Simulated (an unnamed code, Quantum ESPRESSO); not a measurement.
# Angle-resolved view of bilayer T-MoS2, part 4 of 6

Aim: the bands that angle-resolved photoemission would see on bilayer T-MoS2, and the vacuum level.

The unnamed code and Quantum ESPRESSO 7.5; DFT, PBEsol, plane-wave PAW, default files, scalar-relativistic (the session's first sound run).

So far. Step 3 (Bands by layer): The largest force component on a free atom is 0.112 eV/Å. The relaxation held a dispersion term that this run leaves out, so the two needn't agree; the term doesn't enter the levels. At the Fermi level the DOS is 2.05 states/eV a cell, and on the broadened curves Mo 4d holds 57 % of the total there. Step 4 (With spin–orbit coupling): Of the bands kept, 6 cross the Fermi level on this path (spinor bands, one electron each).

**5. The same cell in Quantum ESPRESSO**

This step: DFT, PBEsol, plane waves, ultrasoft GBRV pseudopotentials, scalar-relativistic (Quantum ESPRESSO 7.5).

The main run's cell is run in Quantum ESPRESSO, with other potentials, to see which digits hang on the program.

scf.in reads:

```
&control
  calculation = 'scf'
  prefix = 'pes'
  outdir = './tmp'
  pseudo_dir = './pp'
  tprnfor = .true.
/
&system
  ibrav = 0
  nat = 6
  ntyp = 2
  ecutwfc = 40.0
  ecutrho = 200.0
  occupations = 'smearing'
  nbnd = 34
  smearing = 'fd'
  degauss = 0.00147
/
&electrons
  conv_thr = 6e-09
  mixing_beta = 0.3
  electron_maxstep = 120
  mixing_mode = 'local-TF'
/
ATOMIC_SPECIES
S 32.0600 s_pbesol_v1.4.uspp.F.UPF
Mo 95.9500 mo_pbesol_v1.uspp.F.UPF
CELL_PARAMETERS angstrom
 3.080406096 -0.000000000 -0.000000000
 -1.540203048 2.667709933 0.000000000
 -0.000000000 0.000000000 24.172495000
ATOMIC_POSITIONS crystal
S -0.000000000 -0.000000000 0.686183335
Mo 0.333333333 0.666666667 0.619576628
S 0.666666667 0.333333333 0.552658134
S 0.333333333 0.666666667 0.447341866
Mo 0.666666667 0.333333333 0.380423372
S 0.000000000 0.000000000 0.313816665
K_POINTS automatic
12 12 1 0 0 0
```

The run is started by

```sh
$ OMP_NUM_THREADS=1 mpirun -n 8 pw.x -nk 8 -in scf.in > scf.out
```

The program printed:

```text
Program PWSCF v.7.5 starts

     This program is part of the open-source Quantum ESPRESSO suite
     for quantum simulation of materials; please cite
         "P. Giannozzi et al., J. Phys.:Condens. Matter 21 395502 (2009);
         "P. Giannozzi et al., J. Phys.:Condens. Matter 29 465901 (2017);
         "P. Giannozzi et al., J. Chem. Phys. 152 154105 (2020);
          URL
     in publications or presentations arising from this work. More details at

     Parallel version (MPI & OpenMP), running on       8 processor cores
     Number of MPI processes:                 8
     Threads/MPI process:                     1

     MPI processes distributed on     1 nodes
     386084 MiB available memory on the printing compute node when the environment starts

     Current dimensions of program PWSCF are:
     Max number of different atomic species (ntypx) = 10
     Max number of k-points (npk) =  40000
     Max angular momentum in pseudopotentials (lmaxx) =  4
     Message from routine setup:
     using ibrav=0 with symmetry is DISCOURAGED, use correct ibrav instead

     K-points division:     npool     =       8
     Subspace diagonalization in iterative solution of the eigenvalue problem:
     a serial algorithm will be used

     G-vector sticks info
     --------------------
     sticks:   dense  smooth     PW     G-vecs:    dense   smooth      PW
     Sum         463     367    121                63823    45777    7987

     Using Slab Decomposition

     bravais-lattice index     =            0
     lattice parameter (alat)  =       5.8211  a.u.
     unit-cell volume          =    1340.4933 (a.u.)^3
     number of atoms/cell      =            6
     number of atomic types    =            2
     number of electrons       =        52.00
     number of Kohn-Sham states=           34
     kinetic-energy cutoff     =      40.0000  Ry
     charge density cutoff     =     200.0000  Ry
     scf convergence threshold =      6.0E-09
     mixing beta               =       0.3000
     number of iterations used =            8  local-TF  mixing
     Exchange-correlation= SLA  PW   PSX  PSC
                           (   1   4  10   8   0   0   0)

     celldm(1)=   5.821124  celldm(2)=   0.000000  celldm(3)=   0.000000
     celldm(4)=   0.000000  celldm(5)=   0.000000  celldm(6)=   0.000000

     crystal axes: (cart. coord. in units of alat)
               a(1) = (   1.000000  -0.000000  -0.000000 )
               a(2) = (  -0.500000   0.866025   0.000000 )
               a(3) = (  -0.000000   0.000000   7.847178 )

     reciprocal axes: (cart. coord. in units 2 pi/alat)
               b(1) = (  1.000000  0.577350  0.000000 )
               b(2) = (  0.000000  1.154701  0.000000 )
               b(3) = (  0.000000  0.000000  0.127434 )

     PseudoPot. # 1 for S  read from file:
     ./pp/s_pbesol_v1.4.uspp.F.UPF
     Pseudo is Ultrasoft + core correction, Zval =  6.0
     Generated by new atomic code, or converted to UPF format
     Using radial grid of  907 points,  6 beta functions with:
                l(1) =   0
                l(2) =   0
                l(3) =   1
                l(4) =   1
                l(5) =   2
                l(6) =   2
     Q(r) pseudized with  8 coefficients,  rinner =    1.300   1.300   1.300
                                                       1.300   1.300

     PseudoPot. # 2 for Mo read from file:
     ./pp/mo_pbesol_v1.uspp.F.UPF
     Pseudo is Ultrasoft + core correction, Zval = 14.0
     Generated by new atomic code, or converted to UPF format
     Using radial grid of  889 points,  6 beta functions with:
                l(1) =   0
                l(2) =   0
                l(3) =   1
                l(4) =   1
                l(5) =   2
                l(6) =   2
     Q(r) pseudized with  6 coefficients,  rinner =    1.000   1.000   1.000
                                                       1.000   1.000

     atomic species   valence    mass     pseudopotential
     S                 6.00    32.06000     S ( 1.00)
     Mo               14.00    95.95000     Mo( 1.00)

     12 Sym. Ops., with inversion, found

   Cartesian axes

     site n.     atom                  positions (alat units)
         1        S      tau(   1) = (   0.0000000   0.0000000   5.3846028  )
         2        Mo     tau(   2) = (  -0.0000000   0.5773503   4.8619281  )
         3        S      tau(   3) = (   0.5000000   0.2886751   4.3368068  )
         4        S      tau(   4) = (  -0.0000000   0.5773503   3.5103713  )
         5        Mo     tau(   5) = (   0.5000000   0.2886751   2.9852499  )
         6        S      tau(   6) = (   0.0000000   0.0000000   2.4625752  )

     number of k points=    19  Fermi-Dirac smearing, width (Ry)=  0.0015
                       cart. coord. in units 2pi/alat
        k(    1) = (   0.0000000   0.0000000   0.0000000), wk =   0.0138889
        k(    2) = (   0.0000000   0.0962250   0.0000000), wk =   0.0833333
        k(    3) = (   0.0000000   0.1924501   0.0000000), wk =   0.0833333
        k(    4) = (   0.0000000   0.2886751   0.0000000), wk =   0.0833333
        k(    5) = (   0.0000000   0.3849002   0.0000000), wk =   0.0833333
        k(    6) = (   0.0000000   0.4811252   0.0000000), wk =   0.0833333
        k(    7) = (   0.0000000  -0.5773503   0.0000000), wk =   0.0416667
        k(    8) = (   0.0833333   0.1443376   0.0000000), wk =   0.0833333
        k(    9) = (   0.0833333   0.2405626   0.0000000), wk =   0.1666667
        k(   10) = (   0.0833333   0.3367877   0.0000000), wk =   0.1666667
        k(   11) = (   0.0833333   0.4330127   0.0000000), wk =   0.1666667
        k(   12) = (   0.0833333   0.5292377   0.0000000), wk =   0.1666667
        k(   13) = (   0.1666667   0.2886751   0.0000000), wk =   0.0833333
        k(   14) = (   0.1666667   0.3849002   0.0000000), wk =   0.1666667
        k(   15) = (   0.1666667   0.4811252   0.0000000), wk =   0.1666667
        k(   16) = (   0.1666667   0.5773503   0.0000000), wk =   0.0833333
        k(   17) = (   0.2500000   0.4330127   0.0000000), wk =   0.0833333
        k(   18) = (   0.2500000   0.5292377   0.0000000), wk =   0.1666667
        k(   19) = (   0.3333333   0.5773503   0.0000000), wk =   0.0277778

     Dense  grid:    63823 G-vectors     FFT dimensions: (  27,  27, 216)

     Smooth grid:    45777 G-vectors     FFT dimensions: (  24,  24, 192)

     Initial potential from superposition of free atoms

     starting charge      51.9979, renormalised to      52.0000

[...]
total energy              =    -375.02404998 Ry
     estimated scf accuracy    <       0.00022959 Ry

     iteration # 10     ecut=    40.00 Ry     beta= 0.30
     Davidson diagonalization with overlap
     ethr =  4.42E-07,  avg # of iterations =  2.0

     negative rho (up, down):  2.908E-03 0.000E+00

     total energy              =    -375.02405867 Ry
     estimated scf accuracy    <       0.00009608 Ry

     iteration # 11     ecut=    40.00 Ry     beta= 0.30
     Davidson diagonalization with overlap
     ethr =  1.85E-07,  avg # of iterations =  1.4

     negative rho (up, down):  2.874E-03 0.000E+00

     total energy              =    -375.02406565 Ry
     estimated scf accuracy    <       0.00003587 Ry

     iteration # 12     ecut=    40.00 Ry     beta= 0.30
     Davidson diagonalization with overlap
     ethr =  6.90E-08,  avg # of iterations =  2.0

     negative rho (up, down):  2.876E-03 0.000E+00

     total energy              =    -375.02407122 Ry
     estimated scf accuracy    <       0.00000213 Ry

     iteration # 13     ecut=    40.00 Ry     beta= 0.30
     Davidson diagonalization with overlap
     ethr =  4.09E-09,  avg # of iterations =  4.0

     negative rho (up, down):  2.854E-03 0.000E+00

     total energy              =    -375.02407113 Ry
     estimated scf accuracy    <       0.00000151 Ry

     iteration # 14     ecut=    40.00 Ry     beta= 0.30
     Davidson diagonalization with overlap
     ethr =  2.90E-09,  avg # of iterations =  2.0

     negative rho (up, down):  2.849E-03 0.000E+00

     total energy              =    -375.02407153 Ry
     estimated scf accuracy    <       0.00000011 Ry

     iteration # 15     ecut=    40.00 Ry     beta= 0.30
     Davidson diagonalization with overlap
     ethr =  2.20E-10,  avg # of iterations =  2.3

     negative rho (up, down):  2.846E-03 0.000E+00

     total energy              =    -375.02407156 Ry
     estimated scf accuracy    <          9.3E-09 Ry

     iteration # 16     ecut=    40.00 Ry     beta= 0.30
     Davidson diagonalization with overlap
     ethr =  1.79E-11,  avg # of iterations =  2.7

     negative rho (up, down):  2.844E-03 0.000E+00

     End of self-consistent calculation

          k = 0.0000 0.0000 0.0000 (  5713 PWs)   bands (ev):

   -57.9636 -57.9636 -32.1264 -32.1262 -31.8876 -31.8876 -31.8876 -31.8876
   -11.8432 -11.4198 -10.6527 -10.1388  -3.6369  -2.6886  -0.3605  -0.0389
    -0.0389  -0.0124  -0.0124   1.1597   2.1134   2.8334   2.8334   2.8542
     2.8542   3.3093   3.6805   3.6805   3.8434   3.8434   6.9389   6.9389
     7.0911   7.0911

          k = 0.0000 0.0962 0.0000 (  5680 PWs)   bands (ev):

   -57.9598 -57.9598 -32.1193 -32.1191 -31.9231 -31.9230 -31.8956 -31.8956
   -11.7232 -11.2986 -10.5935 -10.0976  -3.4916  -2.5416  -0.9330  -0.4272
     0.0281   0.0619   0.4484   1.3746   2.0331   2.1727   2.3802   2.4366
     2.5030   3.0564   3.8826   4.0173   4.0789   4.1777   6.5671   6.7294
     6.8476   7.0615

          k = 0.0000 0.1925 0.0000 (  5682 PWs)   bands (ev):

   -57.9493 -57.9492 -32.1001 -32.1000 -32.0189 -32.0189 -31.9174 -31.9174
   -11.3795 -10.9536 -10.4223  -9.9802  -3.1104  -2.1701  -1.5490  -1.0082
     0.1470   0.2029   0.4395   0.7699   1.1358   1.6644   1.9554   2.0492
     2.2173   2.6914   3.9184   4.3374   4.3788   4.5767   6.1163   6.3834
     6.7517   7.0397

          k = 0.0000 0.2887 0.0000 (  5696 PWs)   bands (ev):

   -57.9349 -57.9349 -32.1481 -32.1481 -32.0733 -32.0731 -31.9471 -31.9471
   -10.8683 -10.4502 -10.1527  -9.7956  -2.7810  -1.9765  -1.7837  -1.1070
    -0.9173  -0.6452   0.1037   0.1882   1.0244   1.3283   1.8077   1.8521
     1.9393   2.1733   4.0383   4.5284   4.5582   4.7654   6.2199   6.7816
     6.8220   7.1374

          k = 0.0000 0.3849 0.0000 (  5754 PWs)   bands (ev):

[...]
7.2818   7.5427

          k = 0.0000 0.4811 0.0000 (  5758 PWs)   bands (ev):

[...]
7.4261   8.0537

          k = 0.0000-0.5774 0.0000 (  5736 PWs)   bands (ev):

[...]
7.7836   8.1840

          k = 0.0833 0.1443 0.0000 (  5682 PWs)   bands (ev):

[...]
6.6031   6.8682

          k = 0.0833 0.2406 0.0000 (  5698 PWs)   bands (ev):

[...]
6.8273   6.9255

          k = 0.0833 0.3368 0.0000 (  5731 PWs)   bands (ev):

[...]
7.1010   7.5695

          k = 0.0833 0.4330 0.0000 (  5742 PWs)   bands (ev):

[...]
7.3904   8.0935

          k = 0.0833 0.5292 0.0000 (  5734 PWs)   bands (ev):

[...]
7.7321   8.2964

          k = 0.1667 0.2887 0.0000 (  5732 PWs)   bands (ev):

[...]
7.0584   7.5969

          k = 0.1667 0.3849 0.0000 (  5739 PWs)   bands (ev):

[...]
7.4406   8.1537

          k = 0.1667 0.4811 0.0000 (  5726 PWs)   bands (ev):

[...]
7.6235   8.3071

          k = 0.1667 0.5774 0.0000 (  5730 PWs)   bands (ev):

[...]
7.8229   8.1607

          k = 0.2500 0.4330 0.0000 (  5764 PWs)   bands (ev):

[...]
7.5687   8.2930

          k = 0.2500 0.5292 0.0000 (  5733 PWs)   bands (ev):

   -57.9007 -57.9007 -32.3068 -32.3068 -32.1597 -32.1597 -32.0106 -32.0106
    -9.4044  -9.2898  -9.0707  -8.9911  -2.9574  -2.8071  -2.3419  -2.1135
    -1.5724  -1.4380  -1.0805  -0.7172  -0.5005  -0.0748   0.0481   0.5833
     3.2439   3.5935   4.2349   4.3730   5.2477   5.3234   6.1465   6.5983
     7.4856   7.9145

          k = 0.3333 0.5774 0.0000 (  5712 PWs)   bands (ev):

   -57.8987 -57.8987 -32.2442 -32.2442 -32.2438 -32.2438 -32.0071 -32.0071
    -9.1539  -9.1539  -9.0777  -9.0775  -2.5815  -2.3196  -2.3196  -2.2087
    -2.2087  -2.0637  -0.9274  -0.9274  -0.3229  -0.3227   0.1957   0.1957
     3.6109   4.0442   4.0442   4.3528   4.8817   4.8817   6.6889   6.9780
     6.9780   7.4892

     the Fermi energy is     3.6027 ev

!    total energy              =    -375.02407156 Ry
     estimated scf accuracy    <          1.7E-09 Ry
     smearing contrib. (-TS)   =      -0.00037508 Ry
     internal energy E=F+TS    =    -375.02369648 Ry

     The total energy is F=E-TS. E is the sum of the following terms:
     one-electron contribution =   -2800.13176764 Ry
     hartree contribution      =    1407.99228031 Ry
     xc contribution           =     -72.11999924 Ry
     ewald contribution        =    1089.23579009 Ry

     convergence has been achieved in  16 iterations

     negative rho (up, down):  2.844E-03 0.000E+00

     Forces acting on atoms (cartesian axes, Ry/au):

     atom    1 type  1   force =     0.00000000    0.00000000    0.00247595
     atom    2 type  2   force =     0.00000000    0.00000000    0.00437093
     atom    3 type  1   force =    -0.00000000   -0.00000000    0.00160898
     atom    4 type  1   force =     0.00000000    0.00000000   -0.00160898
     atom    5 type  2   force =     0.00000000   -0.00000000   -0.00437093
     atom    6 type  1   force =    -0.00000000   -0.00000000   -0.00247595

     Total force =     0.007460     Total SCF correction =     0.000030

     XML data file, charge density, pseudopotentials, collected wavefunctions

     Called by init_run:

     Called by electrons:

     Called by c_bands:

     Called by *egterg:

     Called by h_psi:

     General routines

     Parallel routines

=------------------------------------------------------------------------------=
   JOB DONE.
=------------------------------------------------------------------------------=
```

This step gave:

* free energy: -5102.4624 eV
* Fermi energy: 3.603 eV

**6. Quantum ESPRESSO: planar potential**

pp.x writes the bare plus Hartree potential and average.x takes its planar mean, whose flat part in the vacuum is the vacuum level.

pp.in reads:

```
&inputpp
  prefix = 'pes'
  outdir = './tmp'
  filplot = 'v.dat'
  plot_num = 11
/
```

average.in reads:

```
1
v.dat
1.0
400
3
3.779
```

The run is started by

```sh
$ OMP_NUM_THREADS=1 pp.x -in pp.in > pp.out
$ OMP_NUM_THREADS=1 average.x < average.in > average.out
```

The program printed:

```text
[banner, memory and clock lines left out]
Program POST-PROC v.7.5 starts

          URL

     ./tmp/pes.save/

     IMPORTANT: XC functional enforced from input :
     Exchange-correlation= PBESOL
                           (   1   4  10   8   0   0   0)
     Any further DFT definition will be discarded
     Please, verify this is what you really want

     G-vector sticks info

     negative rho (up, down):  2.844E-03 0.000E+00

     Calling punch_plot, plot_num =  11
     Writing data to file  v.dat
     Message from routine chdens:
     namelist plot not found or invalid, exiting
```

This step gave:

| Property | Result |
| --- | --- |
| work function, upper face | 5.140 eV |
| work function, lower face | 5.140 eV |

From the Fermi level. Planar mean, electrostatic potential against z:

z (Å), planar mean, electrostatic potential (eV) and a bar from the least value:
```
      0.0        5.1 ##############################
      0.5        5.1 ##############################
      1.0        5.1 ##############################
      1.5        5.1 ##############################
      2.0        5.1 ##############################
      2.5        5.1 ##############################
      3.0        5.1 ##############################
      3.5        5.1 ##############################
      4.0        5.1 ##############################
      4.5        5.1 ##############################
      5.0        5.1 ##############################
      5.5        5.1 ##############################
      6.0        4.8 ##############################
      6.5        3.4 ############################
      7.0       -3.3 #######################
      7.5      -14.8 #############
      8.0      -10.0 #################
      8.5       -8.7 ##################
      9.0      -26.9 ###
      9.5      -23.1 ######
     10.0       -6.7 ####################
     10.5      -12.0 ###############
     11.0      -13.5 ##############
     11.5       -1.2 #########################
     12.0        3.2 ############################
     12.5        1.3 ###########################
     13.0       -9.5 #################
     13.5      -14.6 #############
     14.0       -6.4 ####################
     14.5      -16.0 ############
     15.0      -29.8 
     15.5      -14.2 #############
     16.0       -7.0 ####################
     16.5      -15.1 #############
     17.0       -8.0 ###################
     17.5        2.1 ###########################
     18.0        4.5 #############################
     18.5        5.0 ##############################
     19.0        5.1 ##############################
     19.5        5.1 ##############################
     20.0        5.1 ##############################
     20.5        5.1 ##############################
     21.0        5.1 ##############################
     21.5        5.1 ##############################
     22.0        5.1 ##############################
     22.5        5.1 ##############################
     23.0        5.1 ##############################
     23.5        5.1 ##############################
     24.0        5.1 ##############################
```

(Continued in part 5 of 6.)

[Logs are printed without paths, hosts, clocks, repeated set-up lines and the standing remarks that a program may print on its own settings, such as how far it seeks lower states.]

[Hosts, paths, dates, database ids (printed as entryN), source tags and the programs' standing remarks are cut or masked in the printed files.]

[Maps of the electrostatic potential energy from the unnamed code leave out the sawtooth potential of an applied field or a dipole correction, so their vacuum need not be flat; work functions include it.]
